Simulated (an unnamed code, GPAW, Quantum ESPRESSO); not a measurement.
# Angle-resolved view of the (001) face of hcp Zn (4-atom slab), part 2 of 7

Aim: the bands that angle-resolved photoemission would see on the (001) face of hcp Zn (4-atom slab), and the vacuum level.

unnamed code, Quantum ESPRESSO 7.5 and GPAW 26.7.0; DFT, PBE, plane-wave PAW, default files, scalar-relativistic (the session's first sound run).

So far, work function, upper face (eV): step 3 (relaxing the atoms) 3.85.

### Step 4. Bands by layer

The main run: bands along the zone's path, each state's share in the top and middle regions, the DOS and the planar potential.

Input file input.yaml:

```yaml
crystal:
  lattice:
    - [2.67, 0.0, 0.0]
    - [-1.335, 2.3122878281, 0.0]
    - [0.0, 0.0, 23.449]
  atoms:
    - { symbol: Zn, position: [0.3333333333, 0.6666666667, 0.658834065] }
    - { symbol: Zn, position: [0.6666666667, 0.3333333333, 0.552944688] }
    - { symbol: Zn, position: [0.3333333333, 0.6666666667, 0.447055312] }
    - { symbol: Zn, position: [0.6666666667, 0.3333333333, 0.341165935] }
kpoints:
  mp_grid: { grid: [18, 18, 1] }
scf:
  occupations: { method: fermi_dirac, width: 0.05 }
  n_extra_bands: 8
hamiltonian:
  xc: pbe
  pseudopotentials: { kind: paw }
output:
  forces: true
  write_potential: true
  volumetric_format: []
  efg: { contact_densities: true }
  dos:
    projected: true
    de: 0.05
    e_range: [-30, 12]
    method: { smearing: { sigma: 0.15, scheme: gaussian } }
  eigenstates:
    kpoints:
      - [0.33333333, 0.33333333, 0.0]
      - [0.31666667, 0.31666667, 0.0]
      - [0.3, 0.3, 0.0]
      - [0.28333333, 0.28333333, 0.0]
      - [0.26666667, 0.26666667, 0.0]
      - [0.25, 0.25, 0.0]
      # [... 40 more points ...]
      - [0.36666667, 0.26666667, 0.0]
      - [0.35, 0.3, 0.0]
    e_range: [-8.0, 4.0]
    unfold:
      supercell_matrix: [[1, 0, 0], [0, 1, 0], [0, 0, 1]]
      layers:
        axis: 3
        edges: [0.170583, 0.420583, 0.579417, 0.579843, 0.829417]
```

Launch:

```console
dft run input.yaml --threads 8 --pin off --max-ram 14336MiB --backend cpu --events-out ev --progress --plain --runs-dir out
```

Numbers of over 12 decimals in the logs are rounded to 6 here.

What it wrote:

```text
[...]
Crystal: 4 atoms, lattice volume = 144.770 Å³
Basis set: ecut = 420 eV, 2893 PW (Γ), exchange–correlation on 36×36×320 points (8 copies of the dense FFT grid, shifted against one another)
Bands: 32, of which v1, the nominal top of the filled ones, is band 24 counted from 1 (23 counted from 0)
Symmetry: 12 space group operations
[...]
k-points: 37 of 324
[...]
SCF iter   1: F=—  HF=-13275.884589 eV  |F-HF|=—  |Δ(HF+E_count)|=         —  Δρ=1.69e-3  dr2=3.05e-2  ethr=1.77e-3  ⟨swp⟩=9.7  Hψ=7059  notcnv=0  defer=15
[...]
SCF iter   8: F=-13275.884240 eV  HF=-13275.884240 eV  |F-HF|=1.34e-8  |Δ(HF+E_count)|=   3.14e-8  Δρ=1.04e-6  dr2=1.15e-9  ethr=5.70e-11  ⟨swp⟩=9.8  Hψ=9661  notcnv=0
SCF 1 converged in 8 iterations: F = -13275.884240 eV  dr2 = 1.15e-9
[...]
SCF converged after 8 iterations
an eigenvalue changed by more than its tolerance at an iteration that met the thresholds in force, so the SCF went on 1 time: the last check found none over its tolerance
Free energy (F): -13275.884240 eV
[...]
Internal energy: -13275.876852 eV  (E = F + TS)
E sigma→0 (E₀):  -13275.880546 eV
Entropy (-TS):   -0.007387 eV (-1.847 meV/atom)
Fermi energy:    2.185689 eV
[...]
--- Forces (eV/Å), atoms counted from 1 ---
  atom   1  Zn    -0.00000000     0.00000000    -0.04318218
  atom   2  Zn    -0.00000000    -0.00000000    -0.08503581
  atom   3  Zn     0.00000000     0.00000000     0.08503581
  atom   4  Zn     0.00000000    -0.00000000     0.04318218
  max |Σ_I F_I| component: 3.70e-17 eV/Å
[...]
atom   1  Zn V_zz =    +6.734592   η = 0.0000   by run symmetry: allowed
            electrostatic potential = -3936.147677 V   contact ρ = 166619.259501 e/Å³
  atom   2  Zn V_zz =    +3.385911   η = 0.0000   by run symmetry: allowed
            electrostatic potential = -3935.953879 V   contact ρ = 166617.530179 e/Å³
  atom   3  Zn V_zz =    +3.385911   η = 0.0000   by run symmetry: allowed
            electrostatic potential = -3935.953879 V   contact ρ = 166617.530179 e/Å³
  atom   4  Zn V_zz =    +6.734592   η = 0.0000   by run symmetry: allowed
            electrostatic potential = -3936.147677 V   contact ρ = 166619.259501 e/Å³
--- Band table (eV; the first three rows and the last of 37) ---
  k-point 0: bands = [... 20 lower, -4.6300, -4.6300, -4.3466, -2.3153, -0.1090, 2.8784, 5.2718, 6.2342, ... 4 higher]
  k-point 1: bands = [... 20 lower, -4.6356, -4.6321, -4.2398, -2.2484, 0.0113, 2.9672, 5.3556, 6.3214, ... 4 higher]
  k-point 2: bands = [... 20 lower, -4.6434, -4.6380, -4.0014, -2.0476, 0.3615, 3.2329, 5.6067, 6.5829, ... 4 higher]
  k-point 36: bands = [... 20 lower, 2.6150, 2.6150, 2.8289, 3.5032, 3.5032, 3.7889, 5.1264, 5.1834, ... 4 higher]
```

It took 3.3 s on 8 threads of Arm Neoverse V2, shared host; peak memory 0.67 GiB.

Numbers from this step:

```yaml
free_energy: -13275.8842 eV
energy_at_zero_smearing: -13275.8805 eV
smearing_term_ts: 0.007387 eV
fermi_energy: 2.186 eV
share_of_occupied_states_in_no_projected_shell: 0.045 of the occupied states in the window
dos_at_the_fermi_level: 0.8949 states/eV/cell
work_function_upper_face: 4.138 eV
work_function_lower_face: 4.138 eV
```

A(k,E), total over k along the path and E. Zero: Fermi level.

Values in eV⁻¹, 12 rows by 16 columns, each cell a mean:
```
 2.8  0.5  0.4  0.2  0.7  0.6  0.1  0.1  1.0  0.2  0.5  1.0  1.0  0.9  2.1  1.8
 2.3  0.6  0.1  0.6  0.0  0.7  1.1  1.1  0.2  0.3  0.6  0.5  1.8  1.8  0.2  2.7
 0.8  0.5  0.4  0.5  0.3  0.0  0.0  0.0  0.0  0.6  0.0  0.4  0.1  0.1  1.8  1.7
 0.4  0.7  0.5  0.0  0.8  0.1  0.0  0.0  0.5  0.4  0.1  0.8  1.7  2.1  2.4  0.2
 0.2  1.0  0.6  0.3  0.2  1.0  0.2  0.7  0.6  0.0  0.6  0.7  1.8  2.2  0.6  0.0
 0.0  0.8  0.6  0.6  0.0  0.2  1.1  0.6  0.0  0.3  0.5  0.7  1.3  0.6  0.0  0.0
 0.0  0.7  0.8  0.4  0.7  0.1  0.1  0.1  0.2  0.9  0.6  0.9  0.3  0.0  0.0  0.0
 0.0  0.3  0.8  0.7  0.6  1.2  0.9  1.2  0.9  0.1  0.7  0.8  0.1  0.0  0.0  0.0
 0.1  0.1  0.9  0.8  0.3  0.1  0.3  0.2  0.1  0.8  0.9  0.6  0.1  0.1  0.1  0.1
 0.2  0.2  0.7  1.1  1.0  0.6  0.2  0.3  1.2  0.7  1.2  0.3  0.2  0.2  0.2  0.2
 3.9  4.2  4.9  5.8  5.3  5.7  6.3  6.2  4.9  5.8  7.0  8.2  9.0  7.7  5.9  4.0
18.8 16.3 16.1 15.4 16.4 16.1 16.5 16.1 16.5 15.5 12.1  9.0  8.4  9.3 14.0 18.4
```
Columns: k along the path (Å⁻¹) from 0 to 3.71; rows upwards: E (eV) from -7.7 to 1.82.

A(k,E), top over k along the path and E. Zero: Fermi level.

Ten even steps from '0' (0.0 eV⁻¹) to '9' (6.4 eV⁻¹), each cell a mean:
```
100000000000000000000000000101
100000000000000000000010011001
000000000001010000000001110001
100000000000000000000000000010
000000000000000000000000000100
000000000000000000000000001000
000000000000000000000000110000
000000000000000000000001200000
000000000000000000000000000000
000000000001110000000000000000
000000000000000000000000000000
000000000000000000000000000000
000000000000000000000000000000
000000000000000000000000000000
000000000000010000000000000000
000000000000000000000000000000
000000000000000000000000000000
000000000000000000000000000000
000000000010001000100000000000
222333333334544333455555554322
998776668877777889765544455799
555666765433333333333233335555
```
Columns: k along the path (Å⁻¹) from 0 to 3.71; rows upwards: E (eV) from -7.7 to 1.82.

A(k,E), middle over k along the path and E. Zero: Fermi level.

Ten even steps from '0' (0.0 eV⁻¹) to '9' (12.4 eV⁻¹), each cell a mean:
```
010000000000000000000000000000
000000000000000000000000000000
100000000000000000000000000000
100000000000000000000000000001
000000000000000000000000000000
000000000000000000000000000010
000000000000000000000000000100
000000000000000000000000001000
000000000000000000000000110000
000000000000000000000000100000
000000000000000000000000000000
000000000000000000000000000000
000000000000000000000000000000
000000000000000000000000000000
000000000000000000000000000000
000000000000000000000000000000
000000000000000000000000000000
000000000000000000000000000000
000000000000000000000000000000
111111111001110011112344321111
444444566666666566776555455544
987666666778887876432211223579
```
Columns: k along the path (Å⁻¹) from 0 to 3.71; rows upwards: E (eV) from -7.7 to 1.82.

Peaks of A(k,E) at the labelled points: for each region the eleven nearest the zero at most, each over 6 % of that point's highest, and the highest may be left out; weight and spread sum the levels within three half widths or 0.3 eV, so near peaks share levels. Peaks of the spectral function, the first 40 of 80 rows:

```csv
point,weight on,E (eV),A (1/eV),weight near the peak,rms spread of levels (eV)
K,total,-7.68,19.8,9,0.122
K,total,-7.58,28.58,10,0.142
K,total,-7.38,19.21,12,0.164
K,total,-7.22,31.84,11,0.145
K,total,-6.94,19.56,10,0.142
K,total,-6.9,18.79,6,0.1
K,total,0.42,12.68,3,0.101
K,total,0.64,7.118,3,0.101
K,total,1.32,12.99,3,0.135
K,total,1.6,6.796,3,0.135
K,top,-7.58,3.55,1.394,0.134
K,top,-7.38,5.43,3.495,0.134
K,top,-7.22,14.1,3.681,0.119
K,top,-6.88,6.354,1.817,0.109
K,top,0.42,2.126,0.513,0.102
K,top,0.64,1.294,0.513,0.102
K,top,1.32,5.219,1.188,0.133
K,top,1.6,2.585,1.188,0.133
K,middle,-7.58,21.45,7.202,0.139
K,middle,-7.38,8.342,5.004,0.137
K,middle,-7.32,8.256,5.443,0.171
K,middle,-7.08,5.251,3.257,0.161
K,middle,-6.96,9.516,2.421,0.09
K,middle,0.42,8.393,1.967,0.1
K,middle,0.64,4.512,1.967,0.1
K,middle,1.32,2.523,0.619,0.139
K,middle,1.6,1.614,0.619,0.139
Γ,total,-7.68,9.109,6,0.075
Γ,total,-7.5,29.56,10,0.133
Γ,total,-7.28,28.75,13,0.19
Γ,total,-7.08,18.52,12,0.19
Γ,total,-7,18.32,12,0.19
Γ,total,-6.82,27.54,9,0.164
Γ,total,-6.54,7.509,5,0.114
Γ,total,-4.5,6.412,1,0
Γ,total,-2.3,6.313,1,0
Γ,total,0.7,6.245,1,0
Γ,top,-7.68,1.321,0.563,0.101
Γ,top,-7.44,3.595,2.48,0.111
Γ,top,-7.28,12.62,2.58,0.105
```

The DOS has structure finer than the step of the table below, so its rows give means over 0.5 eV, whole bins alone (the curve runs from -11.7 to 4.47 eV). Peaks (eV: height): total -6.92: 37.2; Zn 3d -7.03: 36.8; Zn 4s -8.03: 1.25, -4.92: 0.913, -3.62: 1.24, -2.42: 1.09; Zn 4p* -0.23: 1.18, 1.98: 1.29, 2.48: 1.29, 4.08: 1.98.

* holds the states left over by the projection beside any projected weight of its own. Table of DOS by E, zero at the Fermi level; means over each step; values in states/eV/cell:

```csv
E (eV),total,Zn 3d,Zn 4s,Zn 4p*
-10.5,0,0,2.3e-5,0
-10.0,0.0738,0.00113,0.0723,4.2e-4
-9.5,0.257,0.00543,0.250,0.00145
-9.0,0.464,0.0420,0.418,0.00362
-8.5,1.48,0.812,0.664,0.00794
-8.0,14.0,12.9,1.12,0.0466
-7.5,26.6,26.0,0.495,0.0830
-7.0,33.4,33.0,0.351,0.0509
-6.5,6.34,5.85,0.471,0.0200
-6.0,0.825,0.277,0.525,0.0237
-5.5,0.834,0.202,0.600,0.0311
-5.0,0.873,0.145,0.681,0.0477
-4.5,0.893,0.122,0.708,0.0630
-4.0,1.02,0.116,0.812,0.0902
-3.5,1.23,0.110,0.960,0.158
-3.0,0.853,0.0573,0.640,0.156
-2.5,1.35,0.0720,0.945,0.336
-2.0,1.01,0.0344,0.489,0.486
-1.5,1.36,0.0420,0.677,0.641
-1.0,1.38,0.0331,0.492,0.858
-0.5,1.05,0.0196,0.318,0.716
0.0,0.945,0.0158,0.222,0.708
0.5,0.962,0.0174,0.302,0.642
1.0,1.36,0.0281,0.546,0.787
1.5,1.52,0.0230,0.513,0.983
2.0,1.76,0.0228,0.591,1.15
2.5,1.35,0.0117,0.252,1.08
3.0,1.77,0.0133,0.364,1.40
3.5,1.79,0.00988,0.268,1.51
4.0,1.94,0.00794,0.198,1.73
```

Sums over each group's atoms; a table of it gives point samples, which can step over narrow peaks. Table of DOS of the group by E, zero at the Fermi level; 7 of 8 lines; values in states/eV:

```csv
E (eV),layer 1: Zn 3d,other layers: Zn 3d,layer 2: Zn 3d,layer 3: Zn 3d,layer 2: Zn 4s,layer 3: Zn 4s,layer 1: Zn 4s
-10.5,0,0,0,0,0,0,0
-10.0,5.4e-5,5.4e-5,4.1e-4,4.1e-4,0.0245,0.0245,0.00541
-9.5,5.3e-4,5.3e-4,0.00172,0.00172,0.0947,0.0947,0.0206
-9.0,0.00680,0.00680,0.0134,0.0134,0.139,0.139,0.0626
-8.5,0.0523,0.0523,0.131,0.131,0.194,0.194,0.112
-8.0,1.74,1.74,4.66,4.66,0.310,0.310,0.277
-7.5,6.01,6.01,6.86,6.86,0.141,0.141,0.0912
-7.0,10.2,10.2,7.28,7.28,0.0838,0.0838,0.0914
-6.5,1.51,1.51,0.413,0.413,0.128,0.128,0.133
-6.0,0.0600,0.0600,0.0607,0.0607,0.0997,0.0997,0.144
-5.5,0.0435,0.0435,0.0532,0.0532,0.138,0.138,0.165
-5.0,0.0359,0.0359,0.0411,0.0411,0.147,0.147,0.216
-4.5,0.0261,0.0261,0.0338,0.0338,0.156,0.156,0.199
-4.0,0.0275,0.0275,0.0297,0.0297,0.184,0.184,0.218
-3.5,0.0229,0.0229,0.0310,0.0310,0.231,0.231,0.248
-3.0,0.0127,0.0127,0.0143,0.0143,0.150,0.150,0.156
-2.5,0.0185,0.0185,0.0208,0.0208,0.242,0.242,0.282
-2.0,0.00775,0.00775,0.00822,0.00822,0.103,0.103,0.119
-1.5,0.0127,0.0127,0.0110,0.0110,0.148,0.148,0.224
-1.0,0.00665,0.00665,0.0101,0.0101,0.141,0.141,0.0953
-0.5,0.00338,0.00338,0.00570,0.00570,0.0984,0.0984,0.0501
0.0,0.00485,0.00485,0.00351,0.00351,0.0374,0.0374,0.0785
0.5,0.00422,0.00422,0.00511,0.00511,0.0873,0.0873,0.0764
1.0,0.00698,0.00698,0.00741,0.00741,0.121,0.121,0.160
1.5,0.00510,0.00510,0.00617,0.00617,0.120,0.120,0.120
2.0,0.00565,0.00565,0.00665,0.00665,0.150,0.150,0.172
2.5,0.00281,0.00281,0.00317,0.00317,0.0634,0.0634,0.0663
3.0,0.00329,0.00329,0.00386,0.00386,0.0923,0.0923,0.0957
3.5,0.00231,0.00231,0.00230,0.00230,0.0436,0.0436,0.0686
4.0,0.00160,0.00160,0.00222,0.00222,0.0536,0.0536,0.0442
```

This run's widths, added to any smearing of the DOS itself: Gaussian 0.3 eV, Lorentzian 0.05 eV plus 0.05 an eV of depth. The intensity by binding energy, zero at the Fermi level; values in % of the maximum within 13 eV:

```csv
binding energy (eV),21.2 eV,40.8 eV,1486.7 eV,5414.7 eV,9251.7 eV
-1,0.165,0.151,0.174,0.301,0.506
0,0.853,0.320,0.666,3.09,6.72
1,1.46,0.531,1.41,8.08,18.6
2,1.18,0.668,1.48,8.23,19.2
3,1.13,0.958,1.87,9.90,23.2
4,1.68,1.58,2.64,12.0,27.6
5,2.87,2.80,3.67,11.2,23.8
6,9.78,10.0,10.2,16.0,25.7
7,97.9,99.0,97.0,96.8,96.8
8,42.3,35.3,46.7,55.2,67.7
9,4.59,4.01,5.34,9.83,17.2
10,1.54,1.40,1.74,3.05,5.24
11,0.782,0.721,0.838,1.11,1.54
```

Maxima picked by a test of local sharpness, so broad peaks and shoulders can be missing; peaks within 0.45 eV of a curve's cut are left out. Valence peaks, by row:

```csv
photon energy (eV),binding energy (eV),height (% of the maximum within 13 eV),main shell,its share (%)
21.2,7.1,100,Zn 3d,99.87
40.8,7.05,100,Zn 3d,99.9
1487,7.1,100,Zn 3d,99.39
5415,7.1,100,Zn 3d,94.53
5415,3.65,13.41,Zn 4s,89.63
5415,2.5,12.75,Zn 4s,91
5415,1.4,10.37,Zn 4s,86.09
9252,7.15,100,Zn 3d,86.23
9252,3.65,31.4,Zn 4s,95.53
9252,2.5,30.29,Zn 4s,95.5
9252,1.4,24.25,Zn 4s,91.7
```

The planar mean, electrostatic potential oscillates, so the rows of the table below give means over windows of 1 Å about each position, cut where the curve ends. Its maxima inside the range that stand out by 2 % of the span (Å: eV): 9.2: 0.864, 11.7: 0.869, 14.2: 0.864. Its minima: 8.1: -14.2, 10.6: -14.4, 12.9: -14.4, 15.4: -14.2.

From the Fermi level. The planar mean, electrostatic potential by z; means over each step:

```csv
z (Å),"planar mean, electrostatic potential (eV)"
0,4.14
1,4.14
2,4.14
3,4.14
4,4.14
5,4.11
6,3.80
7,-0.535
8,-12.1
9,-1.56
10,-8.24
11,-7.78
12,-1.94
13,-12.2
14,-1.31
15,-8.62
16,-6.87
17,3.06
18,4.06
19,4.13
20,4.14
21,4.14
22,4.14
23,4.14
```

Shapes are the site's partial DOS without matrix elements, which overweights lines from ligand s bands. Intensity, Zn L-alpha against emission energy less the core level's binding energy, zero at the Fermi level; read off at these points:

```csv
emission energy less the core level's binding energy (eV),"intensity, Zn L-alpha (% of the unpolarised maximum)"
-11.50,2.43
-11.00,3.17
-10.50,4.31
-10.00,6.25
-9.50,9.93
-9.00,18.0
-8.50,36.2
-8.00,66.9
-7.50,95.2
-7.22,99.8
-7.00,94.8
-6.50,62.8
-6.00,31.3
-5.50,15.9
-5.00,9.39
-4.50,6.31
-4.00,4.60
-3.50,3.50
-3.00,2.73
-2.50,2.19
-2.00,1.79
-1.50,1.49
-1.00,1.25
-0.50,1.04
0.00,0.868
0.50,0.727
1.00,0.626
```

Shapes are the site's partial DOS without matrix elements, which overweights lines from ligand s bands. Emission peaks, by row:

```csv
line,energy (eV),height (%)
Zn L-alpha,-7.25,100
```

The spectra weight each projected shell by its atomic cross section (Dirac–Hartree–Slater) and angular factor, for unpolarised light with the analyser at 54.7° from the beam. Broadening, on top of any smearing of the DOS itself: a Gaussian of 0.3 eV and a Lorentzian of 0.05 eV plus 0.05 times the binding energy (full widths), Fermi edge at 300 K. Each atom is damped by exp[−depth/(λ cos θ)], θ = 75° from the normal, λ from the universal curve. Curves are cut 10 eV under the photon energy, above any shell that the free atom's threshold puts out of reach, or at the lower edge of the window: 11.2 eV at 21.2 eV, 11.8 eV at 40.8 eV, 11.8 eV at 1486.7 eV, 11.8 eV at 5414.7 eV and 11.8 eV at 9251.7 eV. A star in tables and legends marks shells that hold the states left over by the projection (4.5 % of the filled ones), a stand-in for orbitals that the files don't project on. Dipole terms alone, which is rough above 3 keV; no background, satellites or final-state effects.

How the area divides among the shells (%):

```csv
shell,21.2 eV,40.8 eV,1486.7 eV,5414.7 eV,9251.7 eV
Zn 4s,0.6,0.9,5.1,33.3,57.4
Zn 3d,97.8,99.0,94.5,65.4,41.2
Zn 4p*,1.6,0.1,0.5,1.3,1.4
```

Cross sections used, in Mb an electron:

```csv
shell,21.2 eV,40.8 eV,1486.7 eV,5414.7 eV,9251.7 eV
Zn 4s,0.018,0.047,4.0e-4,2.8e-5,7.9e-6
Zn 3d,0.39,0.76,0.0011,8.0e-6,8.4e-7
Zn 4p*,0.12,0.013,9.7e-5,2.9e-6,5.4e-7
```

Regions along c: top from 13.6 to 19.4 Å, middle from 9.9 to 13.6 Å.

States with weight above 0.08 nearest the zero at K of the zone, within the window kept, -8.0 to 1.8 eV (levels that the program groups as degenerate share a row):

```csv
E (eV),"weight, total","weight, top","weight, middle"
-7.22,1.00,0.50,0.00
-7.22,1.00,0.47,0.05
-7.15,1.00,0.37,0.26
-7.08,1.00,0.28,0.44
-6.95,2.00,0.37,1.27
-6.88,2.00,0.80,0.40
0.43,2.00,0.33,1.33
0.64,1.00,0.18,0.64
1.32,2.00,0.81,0.38
1.60,1.00,0.38,0.24
```

States with weight above 0.08 nearest the zero at Γ of the zone, within the window kept, -8.0 to 1.8 eV (levels that the program groups as degenerate share a row):

```csv
E (eV),"weight, total","weight, top","weight, middle"
-7.28,2.00,0.94,0.11
-7.28,2.00,0.97,0.05
-7.08,2.00,0.12,1.75
-6.99,2.00,0.13,1.74
-6.82,2.00,0.95,0.09
-6.82,2.00,0.92,0.16
-6.53,1.00,0.35,0.29
-4.50,1.00,0.33,0.34
-2.29,1.00,0.38,0.23
0.69,1.00,0.35,0.30
```

States with weight above 0.08 nearest the zero at M of the zone, within the window kept, -8.0 to 1.8 eV (levels that the program groups as degenerate share a row):

```csv
E (eV),"weight, total","weight, top","weight, middle"
-6.75,1.00,0.01,0.99
-6.74,1.00,0.00,0.99
-6.53,1.00,0.50,0.00
-6.53,1.00,0.50,0.00
-2.38,1.00,0.17,0.66
-1.89,1.00,0.14,0.71
-1.46,1.00,0.42,0.15
-1.24,1.00,0.41,0.17
0.69,1.00,0.35,0.29
0.91,1.00,0.33,0.35
```

The largest force component on a free atom is 0.043 eV/Å, a little over the usual target of 0.03 eV/Å. The work function differs by 0.28 eV from that of the relaxation's coarser mesh, a measure of the mesh error. At the Fermi level the DOS is 0.89 states/eV a cell.

[end of part 2 of 7]

[Logs are printed without paths, hosts, clocks, repeated set-up lines and the standing remarks that a program may print on its own settings, such as how far it seeks lower states.]

[Hosts, paths, dates, database ids (printed as entryN), source tags and the programs' standing remarks are cut or masked in the printed files.]

[Maps of the electrostatic potential energy from the unnamed code leave out the sawtooth potential of an applied field or a dipole correction, so their vacuum need not be flat; work functions include it.]
